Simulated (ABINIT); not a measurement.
# BaLiF3 (Pm-3m): G0W0 in ABINIT against the bands in the screening, part 2 of 2

Wanted: the cheapest bands in the screening that holds the gap of BaLiF3 (Pm-3m).

ABINIT 10.8.3; LDA and many-body steps on it, plane waves. Known limits of the many-body steps: not at the basis limit; no spin-orbit coupling; coarse k mesh.

So far. Step 2 (Screening, 2×2×2 mesh, 25 bands, screening to 106.1 eV): Local fields lower ε∞ by 7 %. On a Γ-centred mesh this coarse the value itself is usually too large, while a short band sum pulls it down. Step 3 (25 bands): The gap on the mesh goes from 6.55 eV to 11.23 eV, a correction of +4.68 eV.

## (5) 43 bands

This step: G0W0 on LDA, plane waves, norm-conserving pseudopotentials.

The input, run.abi:

```
acell 3*1.0 Angstrom
rprim 
  3.988581640000 0.000000000000 0.000000000000
  0.000000000000 3.988581640000 0.000000000000
  0.000000000000 0.000000000000 3.988581640000
ntypat 3
znucl 56 3 9
natom 5
typat 1 2 3 3 3
xred 
  0.000000000000 0.000000000000 0.000000000000
  0.500000000000 0.500000000000 0.500000000000
  0.000000000000 0.500000000000 0.500000000000
  0.500000000000 0.500000000000 0.000000000000
  0.500000000000 0.000000000000 0.500000000000
pp_dirpath "pseudos"
pseudos "Ba.upf, Li.upf, F.upf"
ecut 36
ngkpt 2 2 2
nshiftk 1
shiftk 0 0 0
kptopt 1
chksymbreak 0
istwfk *1
occopt 1
irdwfk 1
optdriver 4
nband 43
gwcalctyp 0
ecutsigx 36
symsigma 1
nkptgw 1
kptgw 
  0.0000000000 0.0000000000 0.0000000000
bdgw 
  15 19
ecuteps 3.9
irdscr 1
ppmodel 1
indata_prefix "in"
outdata_prefix "out"
tmpdata_prefix "tmp"
```

Run with:

```sh
> OMP_NUM_THREADS=1 mpirun -n 4 abinit run.abi > log
```

Output:

```text
.Version 10.8.3 of ABINIT. v10.8.2 released Aug 2026.

 Symmetries : space group Pm -3 m (#221); Bravais cP (primitive cubic)
[... echo of the input left out ...]
== DATASET  1 ==================================================================
-   mpi_nproc: 4, omp_nthreads: 1 (-1 if OMP is not activated)

--- !DatasetInfo
iteration_state: {dtset: 1, }
dimensions: {natom: 5, nkpt: 4, mband: 43, nsppol: 1, nspinor: 1, nspden: 1, mpw: 4468, }
cutoff_energies: {ecut:  36.0, pawecutdg:  -1.0, }
electrons: {nelect:   3.40000000E+01, charge:   0.00000000E+00, occopt:   1.00000000E+00, tsmear:   1.00000000E-02, }

 SIGMA: Calculation of the GW corrections

 Based on a program developped by R.W. Godby, V. Olevano, G. Onida, and L. Reining.
 Incorporated in ABINIT by V. Olevano, G.-M. Rignanese, and M. Torrent.
.Using double precision arithmetic ; gwpc =  8

[... cell and pseudopotentials left out ...]
--------------------------------------------------------------------------------

 ==== K-mesh for the wavefunctions ====
 Number of points in the irreducible wedge :     4
[... list of points left out ...]
 Together with 48 symmetry operations and time-reversal symmetry
 yields     8 points in the full Brillouin Zone.

 ==== Q-mesh for screening function ====
 Number of points in the irreducible wedge :     4
[... list of points left out ...]
 Together with 48 symmetry operations and time-reversal symmetry
 yields     8 points in the full Brillouin Zone.

 vcoul_init : cutoff-mode = AUXILIARY_FUNCTION
 q-points for optical limit:   1
     1)      0.000010    0.000020    0.000030
 setmesh: FFT mesh size selected  =    45x   45x   45
          total number of points  =        91125

 Number of electrons calculated from density =   34.0000; Expected =   34.0000
[...]
number of q-points in IBZ                           4
 number of symmetry operations                      48
 number of k-points in BZ                            8
 number of q-points in BZ                            8
 number of frequencies for dSigma/dE                 9
 frequency step for dSigma/dE [eV]                0.25
 number of omega for Sigma on real axis              0
 max omega for Sigma on real axis  [eV]           0.00
 zcut for avoiding poles [eV]                     0.10

 EPSILON^-1 parameters (SCR file):
 dimension of the eps^-1 matrix on file            171
 dimension of the eps^-1 matrix used               171
 number of plane-waves for wavefunctions          4385
 number of bands                                    43
 number of q-points in IBZ                           4
 number of frequencies                               2
 number of real frequencies                          1
 number of imag frequencies                          1

 matrix elements of self-energy operator (all in [eV])

 Perturbative Calculation

--- !SelfEnergy_ee
iteration_state: {dtset: 1, }
kpoint     : [   0.000,    0.000,    0.000, ]
spin       : 1
KS_gap     :    6.550
QP_gap     :   10.211
Delta_QP_KS:    3.661
data: !SigmaeeData |
     Band     E0 <VxcDFT>   SigX SigC(E0)      Z dSigC/dE  Sig(E)    E-E0       E
       15   1.789 -22.500 -29.824   5.502   0.801  -0.249 -23.958  -1.459   0.331
       16   1.789 -22.500 -29.824   5.502   0.801  -0.249 -23.958  -1.459   0.331
       17   1.789 -22.500 -29.824   5.502   0.801  -0.249 -23.958  -1.459   0.331
       18   8.340 -10.222  -4.967  -2.756   0.881  -0.135  -8.020   2.202  10.542
       19   8.340 -10.222  -4.967  -2.756   0.881  -0.135  -8.020   2.202  10.542

== END DATASET(S) ==============================================================
================================================================================

 -outvars: echo values of variables after computation  --------
           etotal      0.0000000000E+00
            nband          43
             nkpt           4
          spgroup         221
 [... the other variables as echoed above ...]

 Calculation completed.
```

The job ended after 3.6 s (4 MPI ranks of Arm Neoverse V1, shared host; peak memory 0.6 GiB; 14 s of CPU time).

This step gave:

- G0W0 gap on the points computed: 10.21 eV
- starting gap on the mesh: 6.550 eV
- k of the valence top: 0, 0, 0
- k of the conduction bottom: 0, 0, 0
- Z at the valence top: 0.801
- Z at the conduction bottom: 0.881
- least direct G0W0 gap on the computed points: 10.21 eV

Against the run before, the gap moves by −1.024 eV.

## (6) Screening, 2×2×2 mesh, 77 bands, screening to 106.1 eV

This step: RPA screening on LDA, plane waves, norm-conserving pseudopotentials.

run.abi: that of step 5 with these lines changed.

```diff
@@ -26,15 +26,8 @@
 irdwfk 1
-optdriver 4
-nband 43
-gwcalctyp 0
-ecutsigx 36
-symsigma 1
-nkptgw 1
-kptgw 
-  0.0000000000 0.0000000000 0.0000000000
-bdgw 
-  15 19
+optdriver 3
+nband 77
 ecuteps 3.9
-irdscr 1
-ppmodel 1
+inclvkb 2
+awtr 1
+symchi 1
 indata_prefix "in"
```

Output:

```text
.Version 10.8.3 of ABINIT. v10.8.2 released Aug 2026.

 Symmetries : space group Pm -3 m (#221); Bravais cP (primitive cubic)
[... echo of the input left out ...]
== DATASET  1 ==================================================================
-   mpi_nproc: 4, omp_nthreads: 1 (-1 if OMP is not activated)

--- !DatasetInfo
iteration_state: {dtset: 1, }
dimensions: {natom: 5, nkpt: 4, mband: 77, nsppol: 1, nspinor: 1, nspden: 1, mpw: 4468, }
cutoff_energies: {ecut:  36.0, pawecutdg:  -1.0, }
[...]
--------------------------------------------------------------------------------
[... chi0 elements left out ...]
 For q-point:  0.000010 0.000020 0.000030
  dielectric constant =   2.6898
  dielectric constant without local fields =   2.9101

  Average fulfillment of the sum rule on Im[epsilon] for q-point    1 :     49.75  [%]
[... wings left out ...]
  q-point number  2        q = ( 0.500000, 0.000000, 0.000000) [r.l.u.]
--------------------------------------------------------------------------------
[... chi0 elements left out ...]
  Average fulfillment of the sum rule on Im[epsilon] for q-point    2 :     58.52  [%]

 [... 2 further q-points ...]
```

Run time: 7.2 s. Hardware: 4 MPI ranks; peak memory 0.58 GiB; 28 s of CPU time.

This step gave:

```yaml
eps_infinity_with_local_fields_on_this_mesh_along_the_program_s_q_direction: 2.690
the_same_without_local_fields: 2.910
plasma_frequency: 27.18 eV
plane_waves_in_the_screening_matrix: 171
```

## (7) 77 bands

This step: G0W0 on LDA, plane waves, norm-conserving pseudopotentials.

run.abi: that of step 6 with these lines changed.

```diff
@@ -26,8 +26,15 @@
 irdwfk 1
-optdriver 3
-nband 77
+optdriver 4
+nband 43
+gwcalctyp 0
+ecutsigx 36
+symsigma 1
+nkptgw 1
+kptgw 
+  0.0000000000 0.0000000000 0.0000000000
+bdgw 
+  15 19
 ecuteps 3.9
-inclvkb 2
-awtr 1
-symchi 1
+irdscr 1
+ppmodel 1
 indata_prefix "in"
```

Output:

```text
.Version 10.8.3 of ABINIT. v10.8.2 released Aug 2026.

 Symmetries : space group Pm -3 m (#221); Bravais cP (primitive cubic)
[... echo of the input left out ...]
== DATASET  1 ==================================================================
-   mpi_nproc: 4, omp_nthreads: 1 (-1 if OMP is not activated)

--- !DatasetInfo
iteration_state: {dtset: 1, }
dimensions: {natom: 5, nkpt: 4, mband: 43, nsppol: 1, nspinor: 1, nspden: 1, mpw: 4468, }
cutoff_energies: {ecut:  36.0, pawecutdg:  -1.0, }
[...]
17   1.789 -22.500 -29.824   5.710   0.809  -0.236 -23.806  -1.306   0.483
       18   8.340 -10.222  -4.967  -2.889   0.882  -0.134  -8.135   2.087  10.427
       19   8.340 -10.222  -4.967  -2.889   0.882  -0.134  -8.135   2.087  10.427

== END DATASET(S) ==============================================================
================================================================================

 -outvars: echo values of variables after computation  --------
           etotal      0.0000000000E+00
            nband          43
             nkpt           4
          spgroup         221
 [... the other variables as echoed above ...]

 Calculation completed.
```

Wall time 3.6 s (4 MPI ranks); peak memory 0.6 GiB; 14 s of CPU time.

This step gave:

| Item | Value |
| --- | --- |
| G0W0 gap on the points computed | 9.944 eV |
| starting gap on the mesh | 6.550 eV |
| k of the valence top | 0, 0, 0 |
| k of the conduction bottom | 0, 0, 0 |
| least direct G0W0 gap on the computed points | 9.944 eV |

Against the run before, the gap moves by −0.267 eV.

## (8) Side by side

Times are wall times on 4 MPI ranks of Arm Neoverse V1, shared host, good to a factor of about two. A run's time includes the screening step that it read.

```csv
run,mesh,bands,screening cutoff (eV),DFT gap (eV),gap on the mesh (eV),direct (eV),ε∞ used,time
25 bands,2×2×2,43,106.1,6.550,11.235,11.235,2.31,7.3 s
43 bands,2×2×2,43,106.1,6.550,10.211,10.211,2.64,8.7 s
77 bands,2×2×2,43,106.1,6.550,9.944,9.944,2.69,11 s
```

## (9) Summary of results

```json
{
  "25 bands": "11.235 eV",
  "43 bands": "10.211 eV",
  "77 bands": "9.944 eV",
  "known limits": "not at the basis limit; no spin-orbit coupling; coarse k mesh"
}
```

**Reading.** The setting moved: bands in the screening. From 25 bands to 77 bands the gap moves by −1.29 eV. The last step still moves it by −0.267 eV. Bands and screening cutoff are coupled, so a series along one setting does not show full convergence. Bands and cutoff are finite, so the gap is not at the basis limit. The miss can reach some tenths of an eV and take either sign; the mesh is an error of its own. In the G0W0 runs levels were corrected at 1 k point alone, so a gap called «on the mesh» is the least over those, and an edge elsewhere would be missed. The 2×2×2 mesh is coarse for this cell, which bears on the long-range parts of exchange and screening. This is the ideal cubic cell; many perovskites, halides above all, are cubic only on average, and local tilts or off-centring can widen the gap. The many-body steps are scalar-relativistic: spin-orbit coupling is not in them.

[Paths, hosts, dates, memory and timing lines, banners, echoed tables and standing remarks are left out of the program output.]

[Logs are printed without paths, hosts, clocks, repeated set-up lines and the standing remarks that a program may print on its own settings, such as how far it seeks lower states.]

[Runs of the session that timed out or met a known fault of the program may be left out.]

[Hosts, paths, dates, database ids (printed as entryN), source tags and the programs' standing remarks are cut or masked in the printed files.]

[G0W0 gaps are taken among the corrected bands and points alone; a level outside them can change the order at an edge.]

[Where the unnamed code stands beside ABINIT at settings called matched, ABINIT's density can come from a denser mesh and the files from another edition; pairs whose starting gaps differed by over 0.03 eV were left out, so agreement reads better than it is.]
